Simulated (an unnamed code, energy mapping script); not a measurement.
# EuGe3Pt: energy mapping under PBE+U (6 eV), part 2 of 3

How strongly do the moments of EuGe3Pt couple under PBE+U (6 eV)? The plan is to run several orders and fit a Heisenberg model.

PBE with U = 6 eV on Eu f, ortho-atomic projectors; plane waves, U on orthogonalised atomic orbitals unless named otherwise, collinear spin, no spin–orbit coupling.

So far. Step 4 (Run 1 (parallel; cell A, 10 atoms)): The run ends ferromagnetic.

**5. Compensated +− start in cell A (10 atoms)**

This order reverses 4 of the 4 neighbours at 4.46 Å, 4 of the 8 neighbours at 5.94 Å and 0 of the 4 neighbours at 6.31 Å, counted for an average magnetic atom.

The input, input.yaml:

```yaml
crystal:
  lattice:
    - [2.23165, -2.23165, -5.03125]
    - [2.23165, -2.23165, 5.03125]
    - [-4.4633, -4.4633, 0.0]
  atoms:
    - { symbol: Eu, position: [0.5, 0.5, 0.5], spin: 7.0 }
    - { symbol: Eu, position: [0.0, 0.0, 0.0], spin: -7.0 }
    - { symbol: Ge, position: [0.0955, 0.9045, 0.5] }
    - { symbol: Ge, position: [0.5955, 0.4045, 0.0] }
    - { symbol: Ge, position: [0.99312, 0.50688, 0.25] }
    - { symbol: Ge, position: [0.49312, 0.00688, 0.75] }
    - { symbol: Ge, position: [0.49312, 0.00688, 0.25] }
    - { symbol: Ge, position: [0.99312, 0.50688, 0.75] }
    - { symbol: Pt, position: [0.85249, 0.14751, 0.5] }
    - { symbol: Pt, position: [0.35249, 0.64751, 0.0] }
magnetization:
  spin_polarized: true
kpoints:
  mp_grid: { grid: [6, 6, 5] }
hamiltonian:
  xc: pbe
  hubbard:
    sites:
      - { species: Eu, l: f, u_eff: 6.0 }
      - { site: 0, l: f, u_eff: 6.0, starting_ns: [{ spin: up, occupation_matrix: eu1_major }, { spin: down, occupation_matrix: eu1_minor }] }
      - { site: 1, l: f, u_eff: 6.0, starting_ns: [{ spin: up, occupation_matrix: eu1_minor }, { spin: down, occupation_matrix: eu1_major }] }
    projectors: ortho-atomic
    occupation_matrices:
      eu1_major:
        matrix:
          - [0.992, 0.0, 0.0, 0.0, 0.0, 0.0, 0.0]
          - [0.0, 0.992, 0.0, 0.0, 0.0, -0.002, 0.0]
          - [0.0, 0.0, 0.992, 0.0, 0.0, 0.0, 0.002]
          - [0.0, 0.0, 0.0, 0.993, 0.0, 0.0, 0.0]
          - [0.0, 0.0, 0.0, 0.0, 0.988, 0.0, 0.0]
          - [0.0, -0.002, 0.0, 0.0, 0.0, 0.992, 0.0]
          - [0.0, 0.0, 0.002, 0.0, 0.0, 0.0, 0.992]
      eu1_minor:
        matrix:
          - [0.002, 0.0, 0.0, 0.0, 0.0, 0.0, 0.0]
          - [0.0, 0.001, 0.0, 0.0, 0.0, 0.0, 0.0]
          - [0.0, 0.0, 0.001, 0.0, 0.0, 0.0, 0.0]
          - [0.0, 0.0, 0.0, 0.002, 0.0, 0.0, 0.0]
          - [0.0, 0.0, 0.0, 0.0, 0.002, 0.0, 0.0]
          - [0.0, 0.0, 0.0, 0.0, 0.0, 0.001, 0.0]
          - [0.0, 0.0, 0.0, 0.0, 0.0, 0.0, 0.001]
scf:
  occupations: { method: fermi_dirac, width: 0.1 }
output:
  eigenvalues: true
  write_density: true
  write_potential: true
  elf: true
  volumetric_format: npy
```

Started as:

```console
$ dft run input.yaml --threads 4 --pin off --max-ram 8192MiB --backend cpu --events-out ev --progress --plain --runs-dir out
```

Numbers of over 12 decimals in the logs are rounded to 6 here.

The log of the run:

```text
[...]
Crystal: 10 atoms, lattice volume = 200.456 Å³
Basis set: ecut = 420 eV, 3927 PW (Γ)
Bands: 101, of which v1, the nominal top of the filled ones, is band 77 counted from 1 (76 counted from 0)
Symmetry: 4 space group operations
[...]
k-points: 39 of 180 (time reversal used)
[...]
Starting moments: Σ|m| = 14 μB on 2 of 10 sites
Starting magnetic order: antiferromagnet; a translation exchanges its spin sublattices: spin-degenerate at every k-point
[...]
the translation (0.5, 0.5, 0.5) carries every atom to within crystal.symmetry.tolerance of an atom of its element with the starting moment reversed, but both spin channels are solved: the dense FFT box has an odd point count along it
SCF iter   1: F=—  HF=-68352.951033 eV  |F-HF|=—  |Δ(HF+E_count)|=         —  Δρ=1.85e-1 (↑1.85e-1 ↓1.85e-1)  dr2=1.72e1  dr2_m=5.96e1  M=0.000 μB ∫|m|=15.012 μB  β_m=1.00  ethr=3.10e-3  ⟨swp⟩=5.3  Hψ=25641  notcnv=0  defer=325
[...]
SCF iter  14: F=-68354.733887 eV  HF=-68354.733887 eV  |F-HF|=4.51e-8  |Δ(HF+E_count)|=   1.12e-7  Δρ=3.25e-6 (↑2.18e-6 ↓3.25e-6)  dr2=5.51e-8  dr2_m=7.47e-9  M=-0.000 μB ∫|m|=14.277 μB  ethr=6.49e-11  ⟨swp⟩=12.4  Hψ=42646  notcnv=0
SCF 1 converged in 14 iterations: F = -68354.733887 eV  dr2 = 5.51e-8
[...]
SCF converged after 14 iterations
Magnetization: -0.0000 μB (77.0000 up, 77.0000 down)
Absolute magnetization: 14.2794 μB (∫|ρ↑−ρ↓|, with the PAW one-centre terms)
[...]
Per-site moments (μB) at R_I (Å): [(6.929690, 1.360874), (-6.929699, 1.360874), (0.000952151, 1.008681), (-0.000952246, 1.008681), (4.465543383078032e-9, 1.026407), (4.465544110701253e-9, 1.026407), (4.465544437868642e-9, 1.026407), (4.465543133464106e-9, 1.026407), (-0.00485593, 1.008681), (0.004856, 1.008681)]
Free energy (F): -68354.733887 eV
[...]
Internal energy: -68354.624874 eV  (E = F + TS)
E sigma→0 (E₀):  -68354.679381 eV
Entropy (-TS):   -0.109013 eV (-10.901 meV/atom)
Fermi energy:    13.750075 eV
[...]
--- Specified on-site occupations, and those of the state reported ---
  electrons in the specified blocks: 13.9020 specified, 13.9064 found
[...]
--- Band table (eV; the first three rows and the last of 78) ---
  k-point 0 ↑: bands = [... 73 lower, 11.9196, 11.9238, 11.9652, 14.1561, 14.1614, 14.6812, 14.8607, 15.9927, ... 20 higher]
  k-point 1 ↑: bands = [... 73 lower, 11.9668, 12.1315, 12.1523, 13.2093, 13.4383, 15.0781, 15.7292, 16.0100, ... 20 higher]
  k-point 2 ↑: bands = [... 73 lower, 12.0406, 12.2430, 12.3454, 12.4398, 13.4732, 15.0740, 15.4002, 15.6771, ... 20 higher]
  k-point 38 ↓: bands = [... 73 lower, 13.0595, 13.1342, 13.2851, 13.5938, 13.9913, 14.9845, 15.2811, 15.5052, ... 20 higher]
Occupation matrices written to <dir>
```

Run time: 84 s. Hardware: 4 threads of Arm Neoverse V2, shared host; peak memory 1.7 GiB; 5.5 min of CPU time.

Spin moment in the sphere by atom:

```
atom  spin moment in the sphere (μB)
 Eu1                            6.93
 Eu2                           -6.93
 Ge3                            0.00
 Ge4                            0.00
 Ge5                            0.00
 Ge6                            0.00
 Ge7                            0.00
 Ge8                            0.00
 Pt9                            0.00
Pt10                            0.00
```

The run ends antiferromagnetic, 1.18 meV a magnetic atom below the parallel order of its cell (energies taken at zero occupation width, not the printed F).

Spin density in the ab plane at fractional z = 0.000, with atoms of Eu and Ge and Pt within 0.2 Å of it.

Ten even steps from '_' (-15 e/Å³) to '@' (0 e/Å³), each cell a mean:
```
==%%@@@@@@@@@@@@@@@@@@@@@@@@%%--
@@@@@@@@@@@@@@@@@@@@@@@@@@@@@@%%
@@@@@@@@@@@@@@@@@@@@@@@@@@@@@@@@
@@@@@@@@@@@@@@@@@@@@@@@@@@@@@@@@
@@@@@@@@@@@@@@@@@@@@@@@@@@@@@@@@
@@@@@@@@@@@@@@@@@@@@@@@@@@@@@@@@
@@@@@@@@@@@@@@@@@@@@@@@@@@@@@@@@
@@@@@@@@@@@@@@@@@@@@@@@@@@@@@@@@
@@@@@@@@@@@@@@@@@@@@@@@@@@@@@@@@
@@@@@@@@@@@@@@@@@@@@@@@@@@@@@@@@
@@@@@@@@@@@@@@@@@@@@@@@@@@@@@@@@
@@@@@@@@@@@@@@@@@@@@@@@@@@@@@@@@
@@@@@@@@@@@@@@@@@@@@@@@@@@@@@@@@
@@@@@@@@@@@@@@@@@@@@@@@@@@@@@@@@
**##@@@@@@@@@@@@@@@@@@@@@@@@@@%%
__**@@@@@@@@@@@@@@@@@@@@@@@@@@==
```
Columns run along a (5.9 Å), rows up along b (5.9 Å). Atoms in or near the plane, at fractional coordinates: Eu at (0.00, 0.00), Ge at (0.60, 0.40), Pt at (0.35, 0.65).

ELF in the ab plane at fractional z = 0.000, with atoms of Eu and Ge and Pt within 0.2 Å of it. It is the smooth field of the valence electrons, not physical close to the nuclei.

Ten even steps from '0' (0.03) to '9' (0.78), each cell a mean:
```
4971123333212794
9721233334312799
5213434434311578
0134467754310122
1234688854431100
2335888744554321
2335887545555532
3335664454234532
3334444530024532
3344445410035422
1122355410245311
0110135444553100
4542025555431001
9984113443210027
7895012222210279
0794012222211594
```
Columns run along a (5.9 Å), rows up along b (5.9 Å). Atoms in or near the plane, at fractional coordinates: Eu at (0.00, 0.00), Ge at (0.60, 0.40), Pt at (0.35, 0.65).

**6. Another try at this order**

The input is changed once more, to see how this run answers a poor choice.

Edit input.yaml of step 5 so:

```diff
@@ -48,8 +48,5 @@
 scf:
-  occupations: { method: fermi_dirac, width: 0.1 }
+  OCCUPATIONS: { method: fermi_dirac, width: 0.1 }
+  max_iter: 75
 output:
   eigenvalues: true
-  write_density: true
-  write_potential: true
-  elf: true
-  volumetric_format: npy
```

The log of the run:

```text
Error: YAML parse error: error: line 49 column 3: unknown field `OCCUPATIONS`, expected one of max_iter, algorithm, n_extra_bands, self_checks, convergence, lower_state_search, omitted_lower_state_checks, lower_solution_reach, mixing, occupations, eigensolver, initial_density, exx
  --> <input>:49:3
   |
47 |           - [0.0, 0.0, 0.0, 0.0, 0.0, 0.0, 0.001]
48 | scf:
49 |   OCCUPATIONS: { method: fermi_dirac, width: 0.1 }
   |   ^ unknown field `OCCUPATIONS`, expected one of max_iter, algorithm, n_extra_bands, self_checks, convergence, lower_state_search, omitted_lower_state_checks, lower_solution_reach, mixing, occupations, eigensolver, initial_density, exx
50 |   max_iter: 75
51 | output:
   |
```

It took 0.02 s on 4 threads; peak memory 0.024 GiB.

The input was rejected at the start.

The program's message: “Error: YAML parse error: error: line 49 column 3: unknown field `OCCUPATIONS`, expected one of max_iter, algorithm, n_extra_bands, self_checks, convergence, lower_state_search, omitted_lower_state_che …”

A key was misspelt on purpose.

**7. Order 3: parallel, cell B of 10 atoms**

The parallel order again, as the reference for this cell.

This run holds the same structure in another cell (a 5.939 → 4.463 Å, c 6.312 → 8.667 Å, α 90.0 → 72.6°, β 90.0 → 75.1°, γ 115.8 → 67.9°).

The input, input.yaml:

```yaml
crystal:
  lattice:
    - [4.4633, 0.0, 0.0]
    - [2.23165, -2.23165, -5.03125]
    - [2.23165, 6.69495, -5.03125]
  atoms:
    - { symbol: Eu, position: [0.0, 0.0, 0.0], spin: 7.0 }
    - { symbol: Eu, position: [0.0, 0.5, 0.5], spin: 7.0 }
    - { symbol: Ge, position: [0.4045, 0.39325, 0.79775] }
    - { symbol: Ge, position: [0.4045, 0.89325, 0.29775] }
    - { symbol: Ge, position: [0.25688, 0.36468, 0.12156] }
    - { symbol: Ge, position: [0.25688, 0.86468, 0.62156] }
    - { symbol: Ge, position: [0.75688, 0.61468, 0.87156] }
    - { symbol: Ge, position: [0.75688, 0.11468, 0.37156] }
    - { symbol: Pt, position: [0.64751, 0.028735, 0.676245] }
    - { symbol: Pt, position: [0.64751, 0.528735, 0.176245] }
magnetization:
  spin_polarized: true
kpoints:
  mp_grid: { grid: [7, 7, 7] }
hamiltonian:
  xc: pbe
  hubbard:
    sites:
      - { species: Eu, l: f, u_eff: 6.0 }
      - { site: 0, l: f, u_eff: 6.0, starting_ns: [{ spin: up, occupation_matrix: eu1_major }, { spin: down, occupation_matrix: eu1_minor }] }
      - { site: 1, l: f, u_eff: 6.0, starting_ns: [{ spin: up, occupation_matrix: eu1_major }, { spin: down, occupation_matrix: eu1_minor }] }
    projectors: ortho-atomic
    occupation_matrices:
      eu1_major:
        matrix:
          - [0.992, 0.0, 0.0, 0.0, 0.0, 0.0, 0.0]
          - [0.0, 0.992, 0.0, 0.0, 0.0, -0.002, 0.0]
          - [0.0, 0.0, 0.992, 0.0, 0.0, 0.0, 0.002]
          - [0.0, 0.0, 0.0, 0.993, 0.0, 0.0, 0.0]
          - [0.0, 0.0, 0.0, 0.0, 0.988, 0.0, 0.0]
          - [0.0, -0.002, 0.0, 0.0, 0.0, 0.992, 0.0]
          - [0.0, 0.0, 0.002, 0.0, 0.0, 0.0, 0.992]
      eu1_minor:
        matrix:
          - [0.002, 0.0, 0.0, 0.0, 0.0, 0.0, 0.0]
          - [0.0, 0.001, 0.0, 0.0, 0.0, 0.0, 0.0]
          - [0.0, 0.0, 0.001, 0.0, 0.0, 0.0, 0.0]
          - [0.0, 0.0, 0.0, 0.002, 0.0, 0.0, 0.0]
          - [0.0, 0.0, 0.0, 0.0, 0.002, 0.0, 0.0]
          - [0.0, 0.0, 0.0, 0.0, 0.0, 0.001, 0.0]
          - [0.0, 0.0, 0.0, 0.0, 0.0, 0.0, 0.001]
scf:
  occupations: { method: fermi_dirac, width: 0.1 }
output:
  eigenvalues: true
```

The log of the run:

```text
[...]
Crystal: 10 atoms, lattice volume = 200.456 Å³
Basis set: ecut = 420 eV, 3921 PW (Γ)
Bands: 101, of which v1, the nominal top of the filled ones, is band 77 counted from 1 (76 counted from 0)
Symmetry: 4 space group operations
[...]
k-points: 100 of 343 (time reversal used)
[...]
Starting moments: Σ|m| = 14 μB on 2 of 10 sites
[...]
k-point 1 ↑: bands = [... 73 lower, 11.8736, 11.8756, 11.9033, 11.9056, 11.9670, 11.9868, 12.0265, 12.0492, ... 20 higher]
  k-point 2 ↑: bands = [... 73 lower, 11.8716, 11.8798, 11.8963, 11.9181, 11.9865, 12.1080, 12.1215, 12.2375, ... 20 higher]
  k-point 99 ↓: bands = [... 73 lower, 16.9508, 16.9767, 17.1082, 17.1606, 17.3660, 17.5026, 17.9954, 18.0859, ... 20 higher]
Occupation matrices written to <dir>
[key lines of the parts left out:]
SCF converged after 15 iterations
Magnetization: 13.9711 μB (83.9856 up, 70.0144 down)
Free energy (F): -68354.726310 eV
Fermi energy:    13.748395 eV
```

Wall time 3.6 min (4 threads); peak memory 3.3 GiB.

The run ends ferromagnetic. For each magnetic atom its energy differs from the parallel run of the first cell by 1.35 meV, an error that one common reference would have brought in.

**8. Run 4 (compensated +−; cell B, 10 atoms)**

This order reverses 2 of the 4 neighbours at 4.46 Å, 4 of the 8 neighbours at 5.94 Å and 4 of the 4 neighbours at 6.31 Å, counted for an average magnetic atom.

Edit input.yaml of step 7 so:

```diff
@@ -7,3 +7,3 @@
     - { symbol: Eu, position: [0.0, 0.0, 0.0], spin: 7.0 }
-    - { symbol: Eu, position: [0.0, 0.5, 0.5], spin: 7.0 }
+    - { symbol: Eu, position: [0.0, 0.5, 0.5], spin: -7.0 }
     - { symbol: Ge, position: [0.4045, 0.39325, 0.79775] }
@@ -26,3 +26,3 @@
       - { site: 0, l: f, u_eff: 6.0, starting_ns: [{ spin: up, occupation_matrix: eu1_major }, { spin: down, occupation_matrix: eu1_minor }] }
-      - { site: 1, l: f, u_eff: 6.0, starting_ns: [{ spin: up, occupation_matrix: eu1_major }, { spin: down, occupation_matrix: eu1_minor }] }
+      - { site: 1, l: f, u_eff: 6.0, starting_ns: [{ spin: up, occupation_matrix: eu1_minor }, { spin: down, occupation_matrix: eu1_major }] }
     projectors: ortho-atomic
```

The log of the run:

```text
[...]
Crystal: 10 atoms, lattice volume = 200.456 Å³
Basis set: ecut = 420 eV, 3921 PW (Γ)
Bands: 101, of which v1, the nominal top of the filled ones, is band 77 counted from 1 (76 counted from 0)
Symmetry: 2 space group operations
[...]
k-points: 100 of 343 (time reversal used)
[...]
Starting moments: Σ|m| = 14 μB on 2 of 10 sites
[...]
k-point 1 ↑: bands = [... 73 lower, 12.0043, 12.4943, 13.3810, 13.7005, 13.8452, 14.0712, 14.7631, 15.1826, ... 20 higher]
  k-point 2 ↑: bands = [... 73 lower, 12.1786, 12.3546, 13.0769, 13.1390, 13.6968, 13.8824, 14.9225, 15.4091, ... 20 higher]
  k-point 99 ↓: bands = [... 73 lower, 11.9866, 12.0761, 12.2469, 13.3789, 14.1940, 14.9793, 15.2443, 16.8151, ... 20 higher]
Occupation matrices written to <dir>
[key lines of the parts left out:]
SCF converged after 16 iterations
Magnetization: 0.0000 μB (77.0000 up, 77.0000 down)
Free energy (F): -68354.729442 eV
Fermi energy:    13.749172 eV
```

The job ended after 1.8 min (4 threads; peak memory 2.9 GiB; 7 min of CPU time).

The run ends antiferromagnetic, 1.69 meV a magnetic atom below the parallel order of its cell (energies taken at zero occupation width, not the printed F).

**9. Run 5 (parallel; cell C, 10 atoms)**

A new cell needs its own zero of energy.

This run holds the same structure in another cell (b 5.939 → 4.463 Å, c 8.667 → 10.062 Å, α 72.6 → 90.0°, β 75.1 → 90.0°, γ 67.9 → 90.0°).

The input, input.yaml:

```yaml
crystal:
  lattice:
    - [0.0, -4.4633, 0.0]
    - [-4.4633, 0.0, 0.0]
    - [0.0, 0.0, -10.0625]
  atoms:
    - { symbol: Eu, position: [0.5, 0.5, 0.5], spin: 7.0 }
    - { symbol: Eu, position: [0.0, 0.0, 0.0], spin: 7.0 }
    - { symbol: Ge, position: [0.5, 0.5, 0.0955] }
    - { symbol: Ge, position: [0.0, 0.0, 0.5955] }
    - { symbol: Ge, position: [0.0, 0.5, 0.24312] }
    - { symbol: Ge, position: [0.5, 0.0, 0.74312] }
    - { symbol: Ge, position: [0.5, 0.0, 0.24312] }
    - { symbol: Ge, position: [0.0, 0.5, 0.74312] }
    - { symbol: Pt, position: [0.5, 0.5, 0.85249] }
    - { symbol: Pt, position: [0.0, 0.0, 0.35249] }
magnetization:
  spin_polarized: true
kpoints:
  mp_grid: { grid: [7, 7, 3] }
hamiltonian:
  xc: pbe
  hubbard:
    sites:
      - { species: Eu, l: f, u_eff: 6.0 }
      - { site: 0, l: f, u_eff: 6.0, starting_ns: [{ spin: up, occupation_matrix: eu1_major }, { spin: down, occupation_matrix: eu1_minor }] }
      - { site: 1, l: f, u_eff: 6.0, starting_ns: [{ spin: up, occupation_matrix: eu1_major }, { spin: down, occupation_matrix: eu1_minor }] }
    projectors: ortho-atomic
    occupation_matrices:
      eu1_major:
        matrix:
          - [0.992, 0.0, 0.0, 0.0, 0.0, 0.0, 0.0]
          - [0.0, 0.992, 0.0, 0.0, 0.0, -0.002, 0.0]
          - [0.0, 0.0, 0.992, 0.0, 0.0, 0.0, 0.002]
          - [0.0, 0.0, 0.0, 0.993, 0.0, 0.0, 0.0]
          - [0.0, 0.0, 0.0, 0.0, 0.988, 0.0, 0.0]
          - [0.0, -0.002, 0.0, 0.0, 0.0, 0.992, 0.0]
          - [0.0, 0.0, 0.002, 0.0, 0.0, 0.0, 0.992]
      eu1_minor:
        matrix:
          - [0.002, 0.0, 0.0, 0.0, 0.0, 0.0, 0.0]
          - [0.0, 0.001, 0.0, 0.0, 0.0, 0.0, 0.0]
          - [0.0, 0.0, 0.001, 0.0, 0.0, 0.0, 0.0]
          - [0.0, 0.0, 0.0, 0.002, 0.0, 0.0, 0.0]
          - [0.0, 0.0, 0.0, 0.0, 0.002, 0.0, 0.0]
          - [0.0, 0.0, 0.0, 0.0, 0.0, 0.001, 0.0]
          - [0.0, 0.0, 0.0, 0.0, 0.0, 0.0, 0.001]
scf:
  occupations: { method: fermi_dirac, width: 0.1 }
output:
  eigenvalues: true
```

The log of the run:

```text
[...]
Crystal: 10 atoms, lattice volume = 200.456 Å³
Basis set: ecut = 420 eV, 3953 PW (Γ)
Bands: 101, of which v1, the nominal top of the filled ones, is band 77 counted from 1 (76 counted from 0)
Symmetry: 16 space group operations
[...]
k-points: 20 of 147 (time reversal used)
[...]
Starting moments: Σ|m| = 14 μB on 2 of 10 sites
[...]
k-point 1 ↑: bands = [... 73 lower, 11.9370, 11.9775, 11.9868, 11.9868, 12.0306, 12.0503, 12.0503, 12.0573, ... 20 higher]
  k-point 2 ↑: bands = [... 73 lower, 11.8982, 11.9210, 11.9517, 11.9767, 12.0475, 12.1198, 12.1199, 12.2207, ... 20 higher]
  k-point 19 ↓: bands = [... 73 lower, 16.8959, 17.1616, 17.3227, 17.7253, 18.0009, 18.5346, 18.6043, 19.1578, ... 20 higher]
Occupation matrices written to <dir>
[key lines of the parts left out:]
SCF converged after 16 iterations
Magnetization: 13.9669 μB (83.9835 up, 70.0165 down)
Free energy (F): -68354.728004 eV
Fermi energy:    13.748187 eV
```

Run time: 44 s. Hardware: 4 threads; peak memory 1.2 GiB.

The run ends ferromagnetic. For each magnetic atom its energy differs from the parallel run of the first cell by -0.23 meV, an error that one common reference would have brought in.

**10. Run 6 (compensated +−; cell C, 10 atoms)**

This order reverses 0 of the 4 neighbours at 4.46 Å, 8 of the 8 neighbours at 5.94 Å and 0 of the 4 neighbours at 6.31 Å, counted for an average magnetic atom.

Edit input.yaml of step 9 so:

```diff
@@ -7,3 +7,3 @@
     - { symbol: Eu, position: [0.5, 0.5, 0.5], spin: 7.0 }
-    - { symbol: Eu, position: [0.0, 0.0, 0.0], spin: 7.0 }
+    - { symbol: Eu, position: [0.0, 0.0, 0.0], spin: -7.0 }
     - { symbol: Ge, position: [0.5, 0.5, 0.0955] }
@@ -26,3 +26,3 @@
       - { site: 0, l: f, u_eff: 6.0, starting_ns: [{ spin: up, occupation_matrix: eu1_major }, { spin: down, occupation_matrix: eu1_minor }] }
-      - { site: 1, l: f, u_eff: 6.0, starting_ns: [{ spin: up, occupation_matrix: eu1_major }, { spin: down, occupation_matrix: eu1_minor }] }
+      - { site: 1, l: f, u_eff: 6.0, starting_ns: [{ spin: up, occupation_matrix: eu1_minor }, { spin: down, occupation_matrix: eu1_major }] }
     projectors: ortho-atomic
```

The log of the run:

```text
[...]
Crystal: 10 atoms, lattice volume = 200.456 Å³
Basis set: ecut = 420 eV, 3953 PW (Γ)
Bands: 101, of which v1, the nominal top of the filled ones, is band 77 counted from 1 (76 counted from 0)
Symmetry: 8 space group operations
[...]
k-points: 20 of 147 (time reversal used)
[...]
Starting moments: Σ|m| = 14 μB on 2 of 10 sites
[...]
k-point 1 ↑: bands = [... 73 lower, 12.0213, 12.6618, 14.5523, 14.5523, 14.5860, 14.8253, 14.9101, 15.2566, ... 20 higher]
  k-point 2 ↑: bands = [... 73 lower, 12.1962, 12.9757, 13.7519, 13.8458, 14.2554, 14.9547, 15.5427, 15.6317, ... 20 higher]
  k-point 19 ↓: bands = [... 73 lower, 11.9286, 11.9391, 12.0343, 12.1125, 15.3088, 15.5765, 16.6386, 16.8051, ... 20 higher]
Occupation matrices written to <dir>
[key lines of the parts left out:]
SCF converged after 17 iterations
Magnetization: 0.0000 μB (77.0000 up, 77.0000 down)
Free energy (F): -68354.733570 eV
Fermi energy:    13.747690 eV
```

Elapsed: 24 s, on 4 threads; peak memory 1.1 GiB.

The run ends antiferromagnetic, 2.66 meV a magnetic atom below the parallel order of its cell (energies taken at zero occupation width, not the printed F).

(Continued in part 3 of 3.)

[Logs and program files are shortened in this print: banners, set-up blocks, solver, clock and traceback lines can be left out without a mark of their own.]

[Logs are printed without paths, hosts, clocks, repeated set-up lines and the standing remarks that a program may print on its own settings, such as how far it seeks lower states.]

[Hosts, paths, dates, database ids (printed as entryN), source tags and the programs' standing remarks are cut or masked in the printed files.]

[Where a cell is said to come from a database of computed structures, the database is the Materials Project.]
